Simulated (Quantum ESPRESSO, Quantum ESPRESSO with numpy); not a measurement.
# What limits the mobility in LiBr

Estimate the carrier mobilities of LiBr from masses, dielectric constants, phonons and deformation potentials.

Calculated with Quantum ESPRESSO 7.5; DFT LDA, scalar-relativistic, plane waves, PseudoDojo norm-conserving pseudopotentials.

**1. Set-up**

It takes space group Fm-3m (No. 225, cubic). Conventional cell: a = 5.501 Å, b = 5.501 Å, c = 5.501 Å, α = 90.00°, β = 90.00°, γ = 90.00°. Li has 6 Br at 2.75 Å nearest. Nearest to Br lie 6 Li at 2.75 Å. Farther neighbours and most contacts between anions are not listed.

**2. Ground state**

The self-consistent density of the unstrained cell, on which its band runs build.

Input file scf.in:

```
 &control
    calculation='scf',
    prefix='x',
    outdir='./tmp',
    pseudo_dir='./pseudo',
    tprnfor=.true.,
    tstress=.true.,
 /
 &system
    ibrav=0,
    nat=2,
    ntyp=2,
    ecutwfc=74.0,
    occupations='fixed',
    nbnd=7,
 /
 &electrons
    conv_thr=1.0d-12,
    mixing_beta=0.7,
    electron_maxstep=100,
 /
ATOMIC_SPECIES
 Li      6.9400  Li.upf
 Br     79.9040  Br.upf
CELL_PARAMETERS angstrom
     0.000000000    2.750650000    2.750650000
     2.750650000    0.000000000    2.750650000
     2.750650000    2.750650000    0.000000000
ATOMIC_POSITIONS crystal
 Li     0.000000000   0.000000000   0.000000000
 Br     0.500000000   0.500000000   0.500000000
K_POINTS automatic
 8 8 8 0 0 0
```

The run is started by

```sh
OMP_NUM_THREADS=1 mpirun -n 4 pw.x -nk 4 -in scf.in > scf.out
```

The program printed:

```text
Program PWSCF v.7.5

     This program is part of the open-source Quantum ESPRESSO suite
     for quantum simulation of materials; please cite
         "P. Giannozzi et al., J. Phys.:Condens. Matter 21 395502 (2009);
         "P. Giannozzi et al., J. Phys.:Condens. Matter 29 465901 (2017);
         "P. Giannozzi et al., J. Chem. Phys. 152 154105 (2020);
     in publications or presentations arising from this work. More details at

     Message from routine setup:
[...]
Total force =     0.000000     Total SCF correction =     0.000000

     Computing stress (Cartesian axis) and pressure

          total   stress  (Ry/bohr**3)                   (kbar)     P=      -28.13
  -0.00019120   0.00000000  -0.00000000          -28.13        0.00       -0.00
   0.00000000  -0.00019120   0.00000000            0.00      -28.13        0.00
  -0.00000000   0.00000000  -0.00019120           -0.00        0.00      -28.13

     Writing all to output data dir ./tmp/x.save/ :
     XML data file, charge density, pseudopotentials, collected wavefunctions

   JOB DONE.
[key lines of the parts left out:]
!    total energy              =     -46.02898870 Ry
convergence has been achieved in   8 iterations
```

Elapsed: 5 s, on 4 MPI ranks of Intel Xeon Platinum 8259CL at 2.50GHz (Skylake/Cascade Lake), shared host; peak memory 0.08 GiB; 19 s of CPU time.

This step gave:

* free energy: -626.2563 eV
* energy per atom: -313.1281 eV
* volume per atom: 20.81 Å³
* pressure: -2.813 GPa
* gap on the ground-state mesh: 4.644 eV

At this level the gap is 4.64 eV on the k-mesh of the self-consistent run, which can miss the band edges.

**3. Curvature at the band edges**

Central differences along 13 directions give the curvature at each extremum. Two step lengths are used, which the caption names.

Input file bands.in:

```
 &control
  verbosity = 'high'
    calculation='bands',
    prefix='x',
    outdir='./tmp',
    pseudo_dir='./pseudo',
 /
 &system
  nbnd = 13
    ibrav=0,
    nat=2,
    ntyp=2,
    ecutwfc=74.0,
    occupations='fixed',
 /
 &electrons
  diago_full_acc = .true.
  diago_thr_init = 1.0d-9
    conv_thr=1.0d-12,
    mixing_beta=0.7,
    electron_maxstep=100,
 /
ATOMIC_SPECIES
 Li      6.9400  Li.upf
 Br     79.9040  Br.upf
CELL_PARAMETERS angstrom
     0.000000000    2.750650000    2.750650000
     2.750650000    0.000000000    2.750650000
     2.750650000    2.750650000    0.000000000
ATOMIC_POSITIONS crystal
 Li     0.000000000   0.000000000   0.000000000
 Br     0.500000000   0.500000000   0.500000000
K_POINTS crystal
 159
   0.000000000  0.000000000  0.000000000 1
   0.000000000  0.003502236  0.003502236 1
   0.003502236  0.000000000  0.003502236 1
   0.003502236  0.003502236  0.000000000 1
   0.002476455  0.002476455  0.004952910 1
  -0.002476455  0.002476455  0.000000000 1
   0.002476455  0.004952910  0.002476455 1
  -0.002476455  0.000000000  0.002476455 1
      [... 151 more points cut here ...]
```

The run is started by

```sh
OMP_NUM_THREADS=1 mpirun -n 4 pw.x -nk 4 -in bands.in > bands.out
```

The program printed:

```text
[banner, memory and clock lines left out]
Program PWSCF v.7.5

     Atomic positions and unit cell read from directory:
     ./tmp/x.save/

     Message from routine setup:
     using ibrav=0 with symmetry is DISCOURAGED, use correct ibrav instead

     G-vector sticks info

     bravais-lattice index     =            0
     lattice parameter (alat)  =       7.3510  a.u.
     unit-cell volume          =     280.8876 (a.u.)^3
     number of atoms/cell      =            2
     number of atomic types    =            2
     number of electrons       =        10.00
[...]
k = 0.0000 0.0050-0.0000 (  2975 PWs)   bands (ev):

   -41.5386 -11.7333   1.7647   1.7651   1.7651   6.4103  12.1461  12.1472
    12.1472  13.7113  13.7190  13.7190  14.9419

          k = 0.0000 0.0000 0.0050 (  2975 PWs)   bands (ev):

   -41.5386 -11.7333   1.7647   1.7651   1.7651   6.4103  12.1461  12.1472
    12.1472  13.7113  13.7190  13.7190  14.9419

     [... levels at further points cut ...]
          k = 0.0286-0.1464 0.0892 (  3016 PWs)   bands (ev):

   -41.5383 -11.6524   1.0959   1.5826   1.7340   7.1196  11.1941  11.6415
    11.9687  12.4308  13.8596  14.3160  16.2286

     XML data file, pseudopotentials, collected wavefunctions
```

Wall time 26 s (4 MPI ranks); peak memory 0.09 GiB; 1.7 min of CPU time.

This step gave:

```yaml
gap: 4.637 eV
least_direct_gap_at_the_extrema: 4.644 eV
```

Principal masses from central differences at 0.008 and 0.03 1/Å; none where several bands meet, where no mass tensor could be fitted or where the gap at the point is too small for a parabola; 0.04 and 0.08 1/Å away from Γ, extrapolated to zero step, since the plane-wave count jumps with k. Band extrema:

```
      band     point  k1      k2       k3  valleys in the zone  degeneracy  E - E_VBM (eV)  direct gap there (eV)  m1 (m_e)  m2 (m_e)  m3 (m_e)  DOS mass of one valley (m_e)  conductivity mass (m_e)  non-parabolicity (1/eV)
conduction         Γ   0       0        0                    1           1           4.637                  4.644     0.337     0.337     0.337                         0.337                    0.337                        -
conduction         L   0       0      0.5                    4           1           5.348                  5.617     0.276     0.276       1.4                         0.474                    0.376                        -
   valence  Γ-K 0.22   0  0.0833  -0.0833                   12           1               0                   5.29     0.464      1.69      10.1                             2                     1.05                        -
```

The refined gap is 4.637 eV, 7 meV under the value on the ground-state mesh, which misses an extremum.

**4. Deformation potentials**

Levels of different cells share no zero. Differences between bands need none; single edges are taken against the potential at the nuclei and a deep semicore band.

This step: DFT LDA, scalar-relativistic, plane waves, PseudoDojo norm-conserving pseudopotentials (Quantum ESPRESSO with numpy post-processing).

This step gave:

```yaml
bulk_modulus: 20.2 GPa
conduction_volume_potential: -2.905 eV, from the deepest semicore band
valence_volume_potential: 1.396 eV, from the deepest semicore band
c11: 34.4 GPa
c12: 13.1 GPa
c44: 18.1 GPa
effective_acoustic_potentials: 2.91 eV, electrons, as the scattering model takes them: the volume part, with a shear part where a uniaxial potential or b and d were obtained; below cubic symmetry the r.m.s. over the strain directions that were run, each counted once
volume_deformation_potential_of_the_gap: -4.302 eV, dE_gap/dlnV
pressure_coefficient_of_the_gap: 212.4 meV/GPa
```

Central differences at +-0.01; hydro per unit volume strain; trig: xy = yz = xz; mean over a degenerate set; potential at the nuclei: smooth potential under a Gaussian of 0.2 Å, mean over atoms; neither reference gives absolute potentials. Deformation, by row:

```
strain        band     point  kx (Å⁻¹)  ky (Å⁻¹)  kz (Å⁻¹)  dE/d(strain), from the electrostatic potential at the nuclei (eV)  the same from the deepest semicore band (eV)  lowest branch less the mean (eV)  highest branch less the mean (eV)
 hydro  conduction         Γ         0         0         0                                                             -4.114                                        -2.905                                 -                                  -
 hydro     valence  Γ-K 0.22         0      0.19     -0.19                                                              0.187                                         1.396                                 -                                  -
    zz  conduction         Γ         0         0         0                                                             -4.109                                        -2.901                                 -                                  -
    zz     valence  Γ-K 0.22         0      0.19     -0.19                                                              0.485                                         1.692                                 -                                  -
    zz     valence  Γ-K 0.22      0.19     -0.19         0                                                             -0.401                                         0.807                                 -                                  -
  trig  conduction         Γ         0         0         0                                                             -0.029                                        -0.028                                 -                                  -
  trig     valence  Γ-K 0.22         0      0.19     -0.19                                                             -4.933                                        -4.932                                 -                                  -
  trig     valence  Γ-K 0.22     -0.19         0     -0.19                                                               5.82                                         5.822                                 -                                  -
```

One per cent more volume, by uniform scaling, moves the gap of 4.64 eV by -43 meV.

**5. Linear response at Γ**

Polar scattering is set by the two dielectric constants and the longitudinal optical modes, which linear response at the zone centre gives.

This step: DFT LDA, scalar-relativistic, plane waves, PseudoDojo norm-conserving pseudopotentials (Quantum ESPRESSO 7.5).

Input file ph.in:

```
phonons
 &inputph
    prefix='x',
    outdir='./tmp',
    fildyn='g.dyn',
    tr2_ph=1.0d-16,
    epsil=.true.,
 /
0.000000000 0.000000000 0.000000000
```

scf.in is that of step 2.

The run is started by

```sh
OMP_NUM_THREADS=1 mpirun -n 4 ph.x -nk 4 -in ph.in > ph.out
```

The program printed:

```text
[banner, memory and clock lines left out]
Program PHONON v.7.5

     ./tmp/x.save/

     IMPORTANT: XC functional enforced from input :
     Exchange-correlation= PW
                           (   1   4   0   0   0   0   0)
     Any further DFT definition will be discarded
     Please, verify this is what you really want

     G-vector sticks info

     Reading collected, re-writing distributed wavefunctions in ./tmp/

     Number and degeneracy of irreps per q-point
       N         xq(1)         xq(2)         xq(3)   N irreps
[...]
freq (    1) =       0.136285 [THz] =       4.545969 [cm-1]
     freq (    2) =       0.136285 [THz] =       4.545969 [cm-1]
     freq (    3) =       0.136285 [THz] =       4.545969 [cm-1]
     freq (    4) =       3.836918 [THz] =     127.985824 [cm-1]
     freq (    5) =       3.836918 [THz] =     127.985824 [cm-1]
     freq (    6) =       3.836918 [THz] =     127.985824 [cm-1]
 **************************************************************************

     Mode symmetry, O_h (m-3m)  point group:

     freq (   1-   3) =          4.5  [cm-1]   --> T_1u G_15  G_4- I
     freq (   4-   6) =        128.0  [cm-1]   --> T_1u G_15  G_4- I
```

It took 61 s on 4 MPI ranks; peak memory 0.4 GiB.

Numbers from this step:

* Γ frequencies: 4.55, 4.55, 4.55, 128.0, 128.0, 128.0 cm⁻¹ (negative: imaginary), no sum rule, no LO-TO term
* Γ symmetry: T_1u G_15 G_4- I, T_1u G_15 G_4- I, T_1u G_15 G_4- I, T_1u G_15 G_4- I, T_1u G_15 G_4- I, T_1u G_15 G_4- I

ε∞:

```
3.50 0.00 0.00
0.00 3.50 0.00
0.00 0.00 3.50
```

Born charge (rows field, columns displacement), before the sum rule (e), principal values of the symmetric part by kind of site:

```
atom  atoms with these values    low  middle   high   mean
 Li1                        1   1.24    1.24   1.24   1.24
 Br2                        1  -1.24   -1.24  -1.24  -1.24
```

In full for Li1:

```
1.24 0.00 0.00
0.00 1.24 0.00
0.00 0.00 1.24
```

Normalised displacements of the dynamical-matrix file; no sum rule. Modes at Γ, with each element's share of the kinetic energy:

```
mode  frequency (cm⁻¹)          symmetry  Li %  Br %
   1               4.5  T_1u G_15 G_4- I     8    92
   2               4.5  T_1u G_15 G_4- I     8    92
   3               4.5  T_1u G_15 G_4- I     8    92
   4             128.0  T_1u G_15 G_4- I    92     8
   5             128.0  T_1u G_15 G_4- I    92     8
   6             128.0  T_1u G_15 G_4- I    92     8
```

Displacements in mode 6 (128.0 cm⁻¹), the largest set to 1:
```
Li1 -0.04  1.00 -0.71
Br2  0.00 -0.09  0.06
```

The ε∞ is isotropic, 3.50. Mean Born charge (rows field, columns displacement), before the sum rule: Li1 1.24, Br2 -1.24 e.

**6. Modes, infrared intensities and the static constant**

The dynamical matrix is diagonalised with the sum rule, and the modes' dipoles give the ionic part of the static constant.

Input file dynmat.in:

```
 &input
    fildyn='g.dyn',
    asr='simple',
    fileig='dynmat.eig',
    lperm=.true.,
 /
```

The run is started by

```sh
dynmat.x -in dynmat.in > dynmat.out
```

The program printed:

```text
[banner, memory and clock lines left out]
Program DYNMAT v.7.5

     Reading Dynamical Matrix from file g.dyn
     ...Force constants read
     ...epsilon and Z* read
     A direction for q was not specified:TO-LO splitting will be absent

     Polarizability (A^3 units)
     multiply by 0.545080 for Clausius-Mossotti correction
         8.293185    0.000000    0.000000
        -0.000000    8.293185   -0.000000
         0.000000   -0.000000    8.293185

     IR activities are in (D/A)^2/amu units

# mode   [cm-1]    [THz]      IR
    1     -0.00   -0.0000    0.0000
    2     -0.00   -0.0000    0.0000
    3      0.00    0.0000    0.0000
    4    127.33    3.8172    5.5459
    5    127.33    3.8172    5.5459
    6    127.33    3.8172    5.5459

Electronic dielectric permittivity tensor (relative, adimensional)
[...]
... with zone-center polar mode contributions
[...]
0.000000   21.031956   -0.000000
        -0.000000   -0.000000   21.031956
```

Wall time 0.6 s (1 thread); peak memory 0.4 GiB.

Numbers from this step:

- frequencies: 0, 0, 0, 127.3, 127.3, 127.3 cm⁻¹

Unit eigenvectors of the mass-weighted matrix after the sum rule; no LO-TO term. Modes at Γ, with each element's share of the kinetic energy:

```
mode  frequency (cm⁻¹)          symmetry  Li %  Br %
   1               0.0  T_1u G_15 G_4- I     8    92
   2               0.0  T_1u G_15 G_4- I     8    92
   3               0.0  T_1u G_15 G_4- I     8    92
   4             127.3  T_1u G_15 G_4- I    92     8
   5             127.3  T_1u G_15 G_4- I    92     8
   6             127.3  T_1u G_15 G_4- I    92     8
```

Each mode apart, no LO-TO term. Infrared lines, with heights relative to the strongest:

```
position (cm⁻¹)  lines merged             label  IR intensity, relative
            127             3  T_1u G_15 G_4- I                     100
```

ε₀ (ions relaxed, fixed cell):

```
21.03  0.00  0.00
 0.00 21.03  0.00
 0.00  0.00 21.03
```

The highest mode in this list at Γ, 127.3 cm⁻¹, is mostly motion of Li (92 % of the kinetic energy). The infrared spectrum is led by the line at 127 cm⁻¹ (T_1u G_15 G_4- I).

**7. Zone-centre modes with the field of longitudinal waves**

Input file dynmat.in:

```
 &input
    fildyn='g.dyn',
    asr='simple',
    fileig='dynmat.eig',
    q(1)=1.0,
    q(2)=0.0,
    q(3)=0.0,
 /
```

The run is started by

```sh
dynmat.x -in dynmat.in > dynmat.out
```

The program printed:

```text
[banner, memory and clock lines left out]
Program DYNMAT v.7.5

     Reading Dynamical Matrix from file g.dyn
     ...Force constants read
     ...epsilon and Z* read

     Polarizability (A^3 units)
     multiply by 0.545080 for Clausius-Mossotti correction
         8.293185    0.000000    0.000000
        -0.000000    8.293185   -0.000000
         0.000000   -0.000000    8.293185

     IR activities are in (D/A)^2/amu units

# mode   [cm-1]    [THz]      IR
    1     -0.00   -0.0000    0.0000
    2     -0.00   -0.0000    0.0000
    3      0.00    0.0000    0.0000
    4    127.33    3.8172    5.5459
    5    127.33    3.8172    5.5459
    6    311.96    9.3523    5.5459
```

It took 0.6 s on 1 thread; peak memory 0.4 GiB.

Numbers from this step:

| Item | Value |
| --- | --- |
| frequencies | 0, 0, 0, 127.3, 127.3, 312.0 cm⁻¹ |

(Part 1 of 2 ends here.)

[Launcher and loader lines and one remark on files are left out of these logs.]

[Logs are printed without paths, hosts, clocks, repeated set-up lines and the standing remarks that a program may print on its own settings, such as how far it seeks lower states.]

[Hosts, paths, dates, database ids (printed as entryN), source tags and the programs' standing remarks are cut or masked in the printed files.]
